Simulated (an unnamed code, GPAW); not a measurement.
# Polarisability and absorbance of two-dimensional CdBrCl (model structure), part 3 of 3

Aim: how much light one layer of CdBrCl (model structure) absorbs, and at which energies. The structure is a model built here, which may or may not match a known phase. The cell is first relaxed with the unnamed code.

GPAW 26.7.0; DFT, PBE, plane-wave PAW (GPAW data sets), scalar-relativistic, RPA, optical limit.

So far. Step 3 (Ground state): There is a gap, 3.00 eV on this mesh (points off the mesh can give less), so no carriers' term is needed.

### Step 5. Dielectric function, RPA

Transitions between filled and empty bands, summed over the zone, give the optical response, so mesh, band count and broadening shape it.

The induced potential is part of this response.

This step: DFT, PBE, plane-wave PAW (GPAW data sets), scalar-relativistic, RPA, optical limit (GPAW 26.7.0).

Input file df.py:

```python
from gpaw.response.df import DielectricFunction

df = DielectricFunction('full.gpw', frequencies={'type': 'nonlinear', 'domega0': 0.03, 'omega2': 8},
                        ecut=60,
                        eta=0.1,
                        nbands=60,
                        truncation='2D',
                        txt='df.txt')
for direction in ['x', 'z']:
    df.get_polarizability(xc='RPA', direction=direction, filename=f'df_{direction}.csv')
```

Launch:

```console
OMP_NUM_THREADS=1 python df.py
```

Numbers of over 12 decimals in the logs are rounded to 6 here.

What it wrote:

```text
Using integrator: PointIntegrator
NonLinearFrequencyDescriptor(from 0.000 to 34.562 eV, 414 points)
Nonperiodic BCs:  [False False  True]
Using integrator: PointIntegrator
NonLinearFrequencyDescriptor(from 0.000 to 34.562 eV, 414 points)
Nonperiodic BCs:  [False False  True]

Calculating chi0 body with:
    Ground state adapter containing:
    Number of spins: 1
    Number of kpoints: 182
    Number of irreducible kpoints: 92
    Number of completely occupied states: 13
    Number of partially occupied states: 13

    Linear response parametrization:
    q_c: [0.0, 0.0, 0.0]
    Number of frequency points: 414
    Planewave cutoff: 60.0
    Number of bands: 60
    Number of planewaves: 359
    Broadening (eta): 0.1

Integrating chi0 body.

Symmetries of q_c:
    Direct symmetries (Uq -> q): 1
    Indirect symmetries (TUq -> q): 1
In total 2 allowed symmetries.

92 groups of equivalent kpoints. 49.450549% reduction.

Integral kind: spectral function

Calculating chi0 optical extensions with:
    Ground state adapter containing:
    Number of spins: 1
    Number of kpoints: 182
    Number of irreducible kpoints: 92
    Number of completely occupied states: 13
    Number of partially occupied states: 13

    Linear response parametrization:
    Number of frequency points: 414
    Planewave cutoff: 60.0
    Number of bands: 60
    Number of planewaves: 359
    Broadening (eta): 0.1
Integrating chi0 head and wings.

Symmetries of q_c:
    Direct symmetries (Uq -> q): 1
    Indirect symmetries (TUq -> q): 1
In total 2 allowed symmetries.

92 groups of equivalent kpoints. 49.450549% reduction.

Integral kind: spectral function wings
```

This step gave:

| Quantity | Value |
| --- | --- |
| static polarisability along x | 0.9807 Å |
| strongest absorbance peak | 7.766 eV |
| peak absorbance | 7.502 % |

Some rows of df_x.csv (energy; Re and Im without local fields; Re and Im with them):

```text
0.000000, 1.223320, 0.000000, 0.980668, 0.000000
0.460735, 1.230343, 0.003082, 0.986274, 0.002461
0.943989, 1.253706, 0.006713, 1.004932, 0.005363
1.451455, 1.299444, 0.011622, 1.041485, 0.009293
1.984998, 1.380476, 0.019554, 1.106319, 0.015655
2.546682, 1.530067, 0.036548, 1.226142, 0.029282
3.138794, 1.887313, 0.111798, 1.511975, 0.089115
3.763875, 1.826600, 1.010222, 1.473081, 0.845244
4.424758, 1.854686, 1.495429, 1.463316, 1.121191
5.124608, 0.257625, 1.304450, 0.169704, 1.340582
5.866977, 0.842376, 0.991887, 0.562521, 0.764805
6.655862, 1.046997, 0.773934, 0.400592, 0.658301
7.495775, 0.870715, 2.236018, 0.875679, 1.444213
8.391833, 0.047618, 1.697971, 0.079794, 1.178979
9.349861, -0.069053, 1.496595, 0.094474, 1.085194
10.376517, -0.351437, 1.521767, -0.050187, 0.886197
11.479449, -0.289450, 0.942819, -0.125698, 0.577541
12.667487, -0.462152, 0.698652, -0.230044, 0.571163
13.950874, -0.386185, 0.538631, -0.234626, 0.392173
```

The absorbance of the free sheet, E ∥ x has structure finer than the step of the table below, so its rows give means over 0.25 eV, whole bins alone (the curve runs from 0 to 15.0 eV). Peaks (eV: height): 4.981: 5.31, 6.441: 3.91, 7.788: 7.49, 8.454: 5.94, 9.416: 6.32, 10.306: 5.54, 12.181: 5.16.

Values under the direct gap are tails of Lorentzian lines. Table of absorbance of the free sheet, E ∥ x by photon energy; means over each step:

```
photon energy (eV)  absorbance of the free sheet, E ∥ x (%)
              0.25                                   2.3e-4
              0.50                                   8.7e-4
              0.75                                  0.00200
              1.00                                  0.00369
              1.25                                  0.00607
              1.50                                  0.00936
              1.75                                   0.0139
              2.00                                   0.0204
              2.25                                   0.0298
              2.50                                   0.0443
              2.75                                   0.0695
              3.00                                    0.122
              3.25                                    0.309
              3.50                                     1.15
              3.75                                     1.91
              4.00                                     2.15
              4.25                                     2.59
              4.50                                     3.32
              4.75                                     4.53
              5.00                                     4.99
              5.25                                     3.37
              5.50                                     3.20
              5.75                                     3.01
              6.00                                     3.15
              6.25                                     3.71
              6.50                                     3.49
              6.75                                     2.71
              7.00                                     2.94
              7.25                                     4.20
              7.50                                     6.40
              7.75                                     7.35
              8.00                                     5.68
              8.25                                     5.28
              8.50                                     5.62
              8.75                                     4.37
              9.00                                     4.51
              9.25                                     5.43
              9.50                                     5.57
              9.75                                     4.28
             10.00                                     4.39
             10.25                                     5.38
             10.50                                     5.41
             10.75                                     5.38
             11.00                                     5.24
             11.25                                     4.51
             11.50                                     4.21
             11.75                                     4.80
             12.00                                     4.95
             12.25                                     5.03
             12.50                                     4.38
             12.75                                     4.34
             13.00                                     4.18
             13.25                                     4.17
             13.50                                     4.06
             13.75                                     3.54
             14.00                                     3.40
             14.25                                     3.23
             14.50                                     3.20
             14.75                                     3.25
```

The Im polarisability per area has structure finer than the step of the table below, so its rows give means over 0.5 eV, whole bins alone (the curve runs from 0 to 15.0 eV). Peaks (eV: height): E ∥ x 4.98: 1.77, 6.44: 0.992, 7.73: 1.64, 9.42: 1.13, 10.31: 0.895; E ∥ z 5.87: 0.0888, 11.33: 0.283, 12.59: 0.427, 13.60: 0.415, 14.59: 0.407.

Values under the direct gap are tails of Lorentzian lines. Im polarisability per area against photon energy; means over each step:

```
photon energy (eV)  E ∥ x (Å)  E ∥ z (Å)
               0.5    0.00269     1.9e-4
               1.0    0.00578     4.0e-4
               1.5    0.00984     6.4e-4
               2.0     0.0161     9.2e-4
               2.5     0.0283    0.00133
               3.0     0.0695    0.00208
               3.5      0.517    0.00583
               4.0      0.872     0.0231
               4.5       1.21     0.0320
               5.0       1.53     0.0458
               5.5      0.942     0.0695
               6.0      0.862     0.0767
               6.5      0.845     0.0473
               7.0      0.713     0.0308
               7.5       1.39     0.0572
               8.0       1.24      0.117
               8.5       1.04      0.116
               9.0      0.839      0.127
               9.5      0.940      0.131
              10.0      0.742      0.169
              10.5      0.862      0.217
              11.0      0.775      0.242
              11.5      0.621      0.263
              12.0      0.686      0.257
              12.5      0.595      0.392
              13.0      0.532      0.365
              13.5      0.483      0.382
              14.0      0.392      0.348
              14.5      0.357      0.389
```

The Re polarisability per area by photon energy:

```
photon energy (eV)  E ∥ x (Å)  E ∥ z (Å)
               0.0      0.981      0.297
               0.5      0.987      0.298
               1.0       1.01      0.299
               1.5       1.05      0.302
               2.0       1.11      0.306
               2.5       1.21      0.311
               3.0       1.41      0.319
               3.5       1.83      0.333
               4.0       1.44      0.342
               4.5       1.41      0.344
               5.0      0.535      0.357
               5.5      0.483      0.345
               6.0      0.619      0.325
               6.5      0.308      0.312
               7.0      0.786      0.362
               7.5      0.868      0.411
               8.0     -0.112      0.401
               8.5    -0.0807      0.379
               9.0     0.0978      0.377
               9.5     -0.201      0.416
              10.0     0.0748      0.434
              10.5    -0.0838      0.424
              11.0     -0.209      0.429
              11.5     -0.117      0.360
              12.0     -0.155      0.445
              12.5     -0.261      0.412
              13.0     -0.236      0.295
              13.5     -0.285      0.320
              14.0     -0.235      0.259
              14.5     -0.203      0.253
```

### Step 6. Results

```yaml
static_polarisability_along_x: 0.981 Å
strongest_absorbance_peak: 7.77 eV
peak_absorbance: 7.50 %
```

In words: At this level (PBE, RPA) the CdBrCl sheet has a static in-plane polarisability of 0.98 Å and absorbs 0.0 % of green light at normal incidence. In the base run the highest peak of the absorbance is 7.5 % of normally incident light, at 7.77 eV (E ∥ x, up to 15 eV). On the mesh the gap is 3.00 eV and the least direct gap 3.07 eV, so on this mesh the band edges lie at different points. Excitons and phonon-assisted transitions are missing; PBE gaps are as a rule too small, which pulls the onset down and the polarisability up. The sum runs over mesh points, so small or evenly spaced maxima can still be ripples of the mesh. GPAW gives the polarisability directly, with the Coulomb interaction cut off across the sheet. In this version of GPAW the matrix elements of the optical limit are incomplete, which can lower ε − 1 by up to a tenth where first-row anions or d states rule, and shift it by more in d metals. Besides steps told in other documents, this task had 1 run with a known fault of program or setting; those not told in a step above aren't shown.

[Machine, clock and banner lines and Python warnings are left out of the logs.]

[Logs are printed without paths, hosts, clocks, repeated set-up lines and the standing remarks that a program may print on its own settings, such as how far it seeks lower states.]

[Hosts, paths, dates, database ids (printed as entryN), source tags and the programs' standing remarks are cut or masked in the printed files.]
